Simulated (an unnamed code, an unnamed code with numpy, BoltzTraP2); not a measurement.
# Cu2O (Cuprite): band edges, effective masses and transport

How do electrons and holes move in Cu2O (Cuprite)? Find the band edges, their curvature and the transport coefficients against doping.

Main program and level: unnamed code; DFT PBEsol, scalar-relativistic, plane waves, PAW.

The experiments to compare with:

“Importance of surface oxygen vacancies for ultrafast hot carrier relaxation and transport in Cu2O” (2021, arxiv:2103.03167) quotes from earlier work for Cu2O, cuprite (literature value for bulk): band gap (direct band gap, experimental column) 2.17 eV.

“The phonon assisted absorption of excitons in Cu2O” (2017, arxiv:1705.09521) quotes from earlier work for Cu2O, cuprite (bulk crystal): effective mass (electron, Gamma6+ lowest conduction band at k=0) 0.985 m0 [Literature cyclotron-resonance mass, may include polaron enhancement; temperature not …].

Report form: the programs' logs are mostly left out.

The database entry behind the starting cell differs from later determinations by our own check (0.1 to 0.3 % short, probably kX units), so it need not match the best structure at ambient conditions.

**1. The starting structure**

It takes space group Pn-3m (No. 224, cubic). Conventional cell: a = 4.260 Å, b = 4.260 Å, c = 4.260 Å, α = 90.00°, β = 90.00°, γ = 90.00°. Cu has 2 O at 1.84 Å nearest. Nearest to O lie 4 Cu at 1.84 Å. Farther neighbours and most contacts between anions are not listed.

**2. A first look on a coarse mesh**

A cheap first run: it tells metal from semiconductor and sets the mesh and the occupations of what follows.

File input.yaml:

```yaml
crystal:
  lattice:
    - [4.26, 0.0, 0.0]
    - [0.0, 4.26, 0.0]
    - [0.0, 0.0, 4.26]
  atoms:
    - { symbol: Cu, position: [0.25, 0.25, 0.25] }
    - { symbol: Cu, position: [0.25, 0.75, 0.75] }
    - { symbol: Cu, position: [0.75, 0.75, 0.25] }
    - { symbol: Cu, position: [0.75, 0.25, 0.75] }
    - { symbol: O, position: [0.0, 0.0, 0.0] }
    - { symbol: O, position: [0.5, 0.5, 0.5] }
kpoints:
  mp_grid: { grid: [4, 4, 4] }
hamiltonian:
  xc: pbesol
scf:
  occupations: { method: gaussian, width: 0.05 }
output:
  forces: true
  stress: true
  eigenvalues: true
```

Command:

```console
dft run input.yaml --threads 4 --pin off --max-ram 16384MiB --backend cpu --events-out ev --progress --plain --runs-dir out
```

Wall time 1.2 s (4 threads of Arm Neoverse V2, shared host); peak memory 0.38 GiB; 3 s of CPU time.

A gap read on the k-mesh alone can miss the band edges.

This step gave:

- free energy: -27473.9113 eV
- pressure: -3.119 GPa
- energy per atom: -4578.9852 eV
- volume per atom: 12.88 Å³
- VBM k: 0, 0, 0
- CBM k: 0, 0, 0
- gap on the ground-state mesh: 0.4982 eV
- direct gap on the ground-state mesh: 0.4982 eV

The cell starts stretched (-3.1 GPa), and the mesh shows a gap of 0.50 eV.

**3. The cell as tabulated**

The cell keeps its given size, so that the results do not carry the functional's error in volume. Symmetry or small forces leave the ions in place.

input.yaml: that of step 2 with these lines changed.

```diff
@@ -13,3 +13,3 @@
 kpoints:
-  mp_grid: { grid: [4, 4, 4] }
+  mp_grid: { grid: [8, 8, 8] }
 hamiltonian:
@@ -17,3 +17,3 @@
 scf:
-  occupations: { method: gaussian, width: 0.05 }
+  occupations: { method: gaussian, width: 0.02 }
 output:
@@ -22 +22,2 @@
   eigenvalues: true
+  populations: true
```

It took 2.3 s on 4 threads; peak memory 0.45 GiB; 8.6 s of CPU time.

Numbers from this step:

| Property | Result |
| --- | --- |
| free energy | -27473.9244 eV |
| pressure | -3.272 GPa |
| energy per atom | -4578.9874 eV |

At this level the gap is 0.50 eV on the k-mesh of the self-consistent run, which can miss the band edges.

**4. Bands over the whole zone**

A mesh of 12×12×12 points at fixed density shows where the extrema lie and feeds the interpolation.

input.yaml, the sections that differ from step 3:

```yaml
kpoints:
  mp_grid: { grid: [8, 8, 8] }
  band_path:
    path:
      - [[0.0, 0.0, 0.0], [0.0, 0.5, 0.0], [0.5, 0.5, 0.0], [0.0, 0.0, 0.0], [0.5, 0.5, 0.5], [0.0, 0.5, 0.0]]
      - [[0.5, 0.5, 0.5], [0.5, 0.5, 0.0]]
    npoints: 8
scf:
  occupations: { method: gaussian, width: 0.01 }
  n_extra_bands: 12
output:
  eigenvalues: true
  boltztrap: { nscf_kmesh: [12, 12, 12] }
checkpoint:
  read: start.run
  write: ck
  compress: false
  write_wavefunctions: false
  write_every: 100000
# crystal, hamiltonian: as in step 3
```

It took 5.5 s on 4 threads; peak memory 0.46 GiB; 21 s of CPU time.

Electronic bands along the path, in eV, zero at the Fermi level of the run; v1 is the highest filled band, c1 the lowest empty one:

| point | v4 | v3 | v2 | v1 | c1 | c2 | c3 | c4 |
| --- | --- | --- | --- | --- | --- | --- | --- | --- |
| Γ | -1.80 | -0.25 | -0.25 | -0.25 | 0.25 | 0.90 | 0.90 | 7.62 |
| halfway | -1.80 | -1.63 | -0.40 | -0.40 | 0.78 | 1.82 | 2.30 | 6.67 |
| X | -1.44 | -1.44 | -0.65 | -0.65 | 1.97 | 1.97 | 3.91 | 3.91 |
| halfway | -1.49 | -1.49 | -0.80 | -0.80 | 1.94 | 1.94 | 3.60 | 3.60 |
| M | -1.46 | -1.46 | -0.91 | -0.91 | 1.60 | 1.60 | 3.56 | 3.56 |
| halfway | -1.74 | -1.50 | -0.83 | -0.53 | 1.18 | 2.23 | 2.87 | 5.08 |
| Γ | -1.80 | -0.25 | -0.25 | -0.25 | 0.25 | 0.90 | 0.90 | 7.62 |
| halfway | -1.74 | -1.11 | -1.11 | -0.73 | 1.57 | 2.85 | 2.85 | 4.29 |
| R | -1.26 | -0.82 | -0.82 | -0.82 | 2.12 | 2.12 | 2.12 | 4.59 |
| halfway | -1.52 | -1.34 | -0.96 | -0.82 | 2.01 | 2.61 | 2.76 | 4.20 |
| X | -1.44 | -1.44 | -0.65 | -0.65 | 1.97 | 1.97 | 3.91 | 3.91 |
| jump to R | -1.26 | -0.82 | -0.82 | -0.82 | 2.12 | 2.12 | 2.12 | 4.59 |
| halfway | -1.20 | -1.20 | -1.12 | -0.85 | 1.46 | 2.98 | 2.98 | 3.18 |
| M | -1.46 | -1.46 | -0.91 | -0.91 | 1.60 | 1.60 | 3.56 | 3.56 |

On this path the gap is direct, 0.50 eV, with the valence top at Γ and the conduction bottom at Γ.

**5. Effective masses**

The curvature is taken from levels at small steps around each extremum, in 13 directions and at two step lengths.

input.yaml, the sections that differ from step 4:

```yaml
kpoints:
  mp_grid: { grid: [8, 8, 8] }
output:
  eigenvalues: true
  eigenstates:
    kpoints:
      - [0.0, 0.0, 0.0]
      - [0.005424, 0.0, 0.0]
      - [0.0, 0.005424, 0.0]
      - [0.0, 0.0, 0.005424]
      - [0.003835348, 0.003835348, 0.0]
      - [0.003835348, -0.003835348, 0.0]
      - [0.003835348, 0.0, 0.003835348]
      - [0.003835348, 0.0, -0.003835348]
      [... 151 more points cut here ...]
# crystal, hamiltonian, scf, checkpoint: as in step 4
```

The job ended after 7.3 s (4 threads; peak memory 0.57 GiB).

Numbers from this step:

| Item | Value |
| --- | --- |
| gap | 0.4982 eV |
| least direct gap at the extrema | 0.4982 eV |

Principal masses from central differences at 0.008 and 0.03 1/Å; none where several bands meet, where no mass tensor could be fitted or where the gap at the point is too small for a parabola. Band extrema:

```csv
band,point,k1,k2,k3,valleys in the zone,degeneracy,E - E_VBM (eV),direct gap there (eV),m1 (m_e),m2 (m_e),m3 (m_e),DOS mass of one valley (m_e),conductivity mass (m_e),non-parabolicity (1/eV)
conduction,Γ,0,0,0,1,1,0.4982,0.4982,0.94,0.94,0.94,0.94,0.94,-
valence,Γ,0,0,0,1,3,0,0.4982,-,-,-,-,-,-
valence,R,-0.5,-0.5,-0.5,1,3,-0.5668,2.936,-,-,-,-,-,-
```

Cartesian directions of the cell. Directional masses, by row:

```csv
band,point,branch from the edge,offset from the edge (eV),m along 100 (m_e),m along 010 (m_e),m along 001 (m_e),m along 110 (m_e),m along 101 (m_e),m along 011 (m_e),m along 111 (m_e)
conduction,Γ,1,0,0.94,0.94,0.94,0.94,0.94,0.94,0.94
valence,Γ,1,0,3.27,3.27,3.27,3.27,3.27,3.27,3.04
valence,Γ,2,0,3.27,3.27,3.27,0.459,0.459,0.459,0.25
valence,Γ,3,0,0.13,0.13,0.13,0.171,0.171,0.171,0.25
valence,R,1,0,12.2,12.2,12.2,15.6,15.6,15.6,2.28
valence,R,2,0,0.838,0.838,0.838,0.834,0.834,0.834,2.28
valence,R,3,0,0.838,0.838,0.838,0.824,0.824,0.824,0.628
```

The band alignment (eV, zero at the valence-band maximum):

```
              energy (eV)
conduction Γ         0.50
   valence Γ         0.00
   valence Γ         0.00
   valence Γ         0.00
   valence R        -0.57
   valence R        -0.57
   valence R        -0.57
```

The refined gap is 0.498 eV, within a few meV of the value on the ground-state mesh. The valence top is threefold here, which spin–orbit coupling would split.

**6. Boltzmann transport at constant relaxation time**

The bands are interpolated by star functions and summed on a fine mesh. With rigid bands and one relaxation time τ, the Seebeck coefficient is free of τ and the conductivities scale with it.

This step: DFT PBEsol, scalar-relativistic, plane waves, PAW (unnamed code with numpy post-processing).

Numbers from this step:

```yaml
hole_density_of_states_mass_at_300_k: 3.73 m_e, all valleys
electron_density_of_states_mass_at_300_k: 0.951 m_e, all valleys; rough where light
gap_used: 0.4982 eV
```

Rigid bands, constant relaxation time; rows that the mesh does not resolve are left out; x, y and z agree. Transport, by row, the first 40 of 48 rows:

| T (K) | doping (cm^-3, + holes) | mu - E_VBM (eV) | S x (uV/K) | sigma/tau x (1/(Ω m s)) | kappa_e/tau x (W/(m K s)) | S² sigma/tau x (W/(m K² s)) | R_H, B along z (cm³/C) | Lorenz number (1e-8 V²/K²) | conductivity mass (m_e) | minority/majority carriers | mean S with tau ~ 1/DOS (uV/K) |
| --- | --- | --- | --- | --- | --- | --- | --- | --- | --- | --- | --- |
| 300 | -1.00e21 | 0.8697 | -29.2 | 2.72e19 | 1.96e14 | 2.32e10 | -0.00624 | 2.41 | 1.04 | 4.40e-16 | -16.8 |
| 300 | -3.00e20 | 0.6668 | -60.6 | 8.75e18 | 5.99e13 | 3.21e10 | -0.0208 | 2.28 | 0.966 | 3.80e-12 | -38.3 |
| 300 | -1.00e20 | 0.5732 | -116.4 | 2.98e18 | 1.86e13 | 4.04e10 | -0.0624 | 2.08 | 0.946 | 4.20e-10 | -86.1 |
| 300 | -3.00e19 | 0.5163 | -202.6 | 8.93e17 | 5.14e12 | 3.67e10 | -0.208 | 1.92 | 0.947 | 1.30e-8 | -165.3 |
| 300 | -1.00e19 | 0.4802 | -291.7 | 2.97e17 | 1.66e12 | 2.53e10 | -0.624 | 1.86 | 0.949 | 1.50e-7 | -250.7 |
| 300 | -3.00e18 | 0.4464 | -393.3 | 8.90e16 | 4.92e11 | 1.38e10 | -2.08 | 1.84 | 0.95 | 1.90e-6 | -350.8 |
| 300 | -1.00e18 | 0.4172 | -487.4 | 2.97e16 | 1.64e11 | 7.04e9 | -6.25 | 1.84 | 0.95 | 1.80e-5 | -444.3 |
| 300 | -1.00e17 | 0.3574 | -683.1 | 2.97e15 | 2.06e10 | 1.39e9 | -62.1 | 2.3 | 0.949 | 0.0018 | -641.8 |
| 300 | 1.00e17 | 0.1939 | 844.8 | 1.81e15 | 1.70e10 | 1.29e9 | 128 | 3.13 | 1.56 | 0.0018 | 759.4 |
| 300 | 1.00e18 | 0.1343 | 652.7 | 1.80e16 | 1.01e11 | 7.67e9 | 12.9 | 1.87 | 1.56 | 1.80e-5 | 602.1 |
| 300 | 3.00e18 | 0.1058 | 558.2 | 5.40e16 | 3.02e11 | 1.68e10 | 4.31 | 1.86 | 1.56 | 2.00e-6 | 508 |
| 300 | 1.00e19 | 0.0743 | 454.8 | 1.80e17 | 1.01e12 | 3.72e10 | 1.29 | 1.87 | 1.57 | 1.80e-7 | 404.8 |
| 300 | 3.00e19 | 0.0448 | 361.2 | 5.39e17 | 3.03e12 | 7.03e10 | 0.431 | 1.88 | 1.57 | 1.90e-8 | 311.6 |
| 300 | 1.00e20 | 0.01 | 261.2 | 1.78e18 | 1.02e13 | 1.22e11 | 0.129 | 1.91 | 1.58 | 1.50e-9 | 212.9 |
| 300 | 3.00e20 | -0.0288 | 176.6 | 5.28e18 | 3.15e13 | 1.64e11 | 0.042 | 1.99 | 1.6 | 1.10e-10 | 131.6 |
| 300 | 1.00e21 | -0.0923 | 100.1 | 1.69e19 | 1.08e14 | 1.70e11 | 0.0112 | 2.13 | 1.66 | 2.80e-12 | 63.3 |
| 600 | -1.00e21 | 0.8639 | -57.7 | 2.71e19 | 3.78e14 | 9.02e10 | -0.00625 | 2.32 | 1.04 | 2.90e-8 | -34.3 |
| 600 | -3.00e20 | 0.6543 | -112.7 | 8.61e18 | 1.09e14 | 1.09e11 | -0.0208 | 2.11 | 0.982 | 5.50e-6 | -78.4 |
| 600 | -1.00e20 | 0.5469 | -188 | 2.93e18 | 3.43e13 | 1.04e11 | -0.0624 | 1.95 | 0.962 | 1.30e-4 | -148.1 |
| 600 | -3.00e19 | 0.4659 | -282.9 | 8.86e17 | 1.09e13 | 7.09e10 | -0.207 | 2.05 | 0.956 | 0.0021 | -241.2 |
| 600 | -1.00e19 | 0.4046 | -361.1 | 3.04e17 | 6.58e12 | 3.96e10 | -0.591 | 3.6 | 0.946 | 0.02 | -329.5 |
| 600 | -3.00e18 | 0.349 | -355.4 | 1.16e17 | 9.97e12 | 1.47e10 | -1.3 | 14.3 | - | 0.17 | -405.8 |
| 600 | -1.00e18 | 0.3198 | -229.2 | 7.87e16 | 1.38e13 | 4.13e9 | -1.26 | 29.3 | - | 0.52 | -425.6 |
| 600 | -1.00e17 | 0.3044 | -104.6 | 6.93e16 | 1.55e13 | 7.58e8 | -0.789 | 37.3 | - | 0.94 | -419.3 |
| 600 | 1.00e17 | 0.3009 | -71.5 | 6.80e16 | 1.58e13 | 3.48e8 | -0.633 | 38.6 | - | 0.94 | -415.3 |
| 600 | 1.00e18 | 0.2855 | 85.1 | 6.60e16 | 1.62e13 | 4.78e8 | 0.173 | 40.9 | - | 0.52 | -381.8 |
| 600 | 3.00e18 | 0.2567 | 346.1 | 7.82e16 | 1.39e13 | 9.37e9 | 1.33 | 29.7 | - | 0.17 | -226.8 |
| 600 | 1.00e19 | 0.2027 | 501.1 | 1.76e17 | 7.66e12 | 4.43e10 | 1 | 7.24 | 1.63 | 0.021 | 229.2 |
| 600 | 3.00e19 | 0.1462 | 448.5 | 5.02e17 | 7.32e12 | 1.01e11 | 0.375 | 2.43 | 1.69 | 0.0024 | 360.1 |
| 600 | 1.00e20 | 0.0817 | 351.1 | 1.66e18 | 1.82e13 | 2.04e11 | 0.113 | 1.83 | 1.7 | 2.10e-4 | 292.4 |
| 600 | 3.00e20 | 0.0181 | 260.5 | 4.91e18 | 5.30e13 | 3.33e11 | 0.0369 | 1.8 | 1.72 | 2.00e-5 | 205.4 |
| 600 | 1.00e21 | -0.0663 | 167.8 | 1.58e19 | 1.76e14 | 4.44e11 | 0.0102 | 1.86 | 1.79 | 1.20e-6 | 115.8 |
| 900 | -1.00e21 | 0.8535 | -84.7 | 2.69e19 | 5.46e14 | 1.93e11 | -0.00629 | 2.25 | 1.05 | 1.70e-5 | -51.7 |
| 900 | -3.00e20 | 0.6319 | -153.3 | 8.48e18 | 1.59e14 | 1.99e11 | -0.0208 | 2.09 | 0.997 | 9.80e-4 | -112.6 |
| 900 | -1.00e20 | 0.5062 | -227.8 | 2.94e18 | 7.04e13 | 1.52e11 | -0.0603 | 2.66 | 0.974 | 0.015 | -189.5 |
| 900 | -3.00e19 | 0.4096 | -253.3 | 1.09e18 | 8.01e13 | 7.01e10 | -0.143 | 8.14 | - | 0.15 | -267.7 |
| 900 | -1.00e19 | 0.3611 | -174.7 | 7.12e17 | 1.10e14 | 2.18e10 | -0.158 | 17.1 | - | 0.49 | -298.2 |
| 900 | -3.00e18 | 0.3415 | -106.8 | 6.32e17 | 1.22e14 | 7.21e9 | -0.13 | 21.4 | - | 0.81 | -302.9 |
| 900 | -1.00e18 | 0.3358 | -83.1 | 6.16e17 | 1.25e14 | 4.25e9 | -0.116 | 22.5 | - | 0.93 | -302.8 |
| 900 | -1.00e17 | 0.3332 | -71.9 | 6.09e17 | 1.26e14 | 3.15e9 | -0.11 | 23 | - | 0.99 | -302.5 |

Mean of the diagonal. Seebeck coefficient against p-type doping:

```csv
p-type doping (cm^-3),300 K (μV/K),600 K (μV/K),900 K (μV/K)
1.0e17,845,-71.5,-69.4
1.0e18,653,85.1,-57.9
3.0e18,558,346,-31.5
1.0e19,455,501,64.1
3.0e19,361,448,266
1.0e20,261,351,368
3.0e20,177,260,307
1.0e21,100,168,213
```

The density of states has structure finer than the step of the table below, so its rows give means over 0.1 eV, whole bins alone (the curve runs from -1.5 to 1.98 eV). Peaks (eV: height): -1.48: 16.5, -1.22: 12.6, -0.60: 18.4, 1.90: 3.6.

The density of states by energy, zero at the valence-band maximum; means over each step:

```csv
energy (eV),density of states (states/eV/cell)
-1.4,6.13
-1.3,9.15
-1.2,10.1
-1.1,4.43
-1.0,3.24
-0.9,2.37
-0.8,3.35
-0.7,6.15
-0.6,12.8
-0.5,7.05
-0.4,5.25
-0.3,3.11
-0.2,2.00
-0.1,1.20
0.0,0.281
0.1,0
0.2,0
0.3,0
0.4,0
0.5,0.0393
0.6,0.153
0.7,0.225
0.8,0.286
0.9,0.343
1.0,0.400
1.1,0.451
1.2,0.536
1.3,0.630
1.4,0.749
1.5,0.941
1.6,1.37
1.7,1.79
1.8,2.46
1.9,3.34
```

The hot, lightly doped rows show conduction by both carriers. Its onset is set by the gap, which a semilocal level does not get right.

Settings: bands on 12×12×12 points, 599 star functions (5 a point), sums on 77×77×77; no shift of the gap.

The thermal density-of-states mass of electrons, 0.95 mₑ, agrees with 0.94 mₑ from the curvature and the valley count.

**7. The same bands in BoltzTraP2**

BoltzTraP2 reads the same dense bands, as an independent check.

This step: DFT PBEsol, scalar-relativistic, plane waves, PAW; rigid bands, constant relaxation time (BoltzTraP2 26.3.1).

Command:

```console
btp2 -vv -n 4 interpolate -m 10 -e -0.1 -E 0.1 boltztrap.boltztrap
btp2 -vv -n 4 integrate interpolation.bt2 200:900:200
```

Run time: 5 s. Hardware: 4 threads; peak memory 0.65 GiB.

(Part 1 of 2 ends here.)

[Launcher and loader lines and one remark on files are left out of these logs.]

[Logs are printed without paths, hosts, clocks, repeated set-up lines and the standing remarks that a program may print on its own settings, such as how far it seeks lower states.]

[Hosts, paths, dates, database ids (printed as entryN), source tags and the programs' standing remarks are cut or masked in the printed files.]
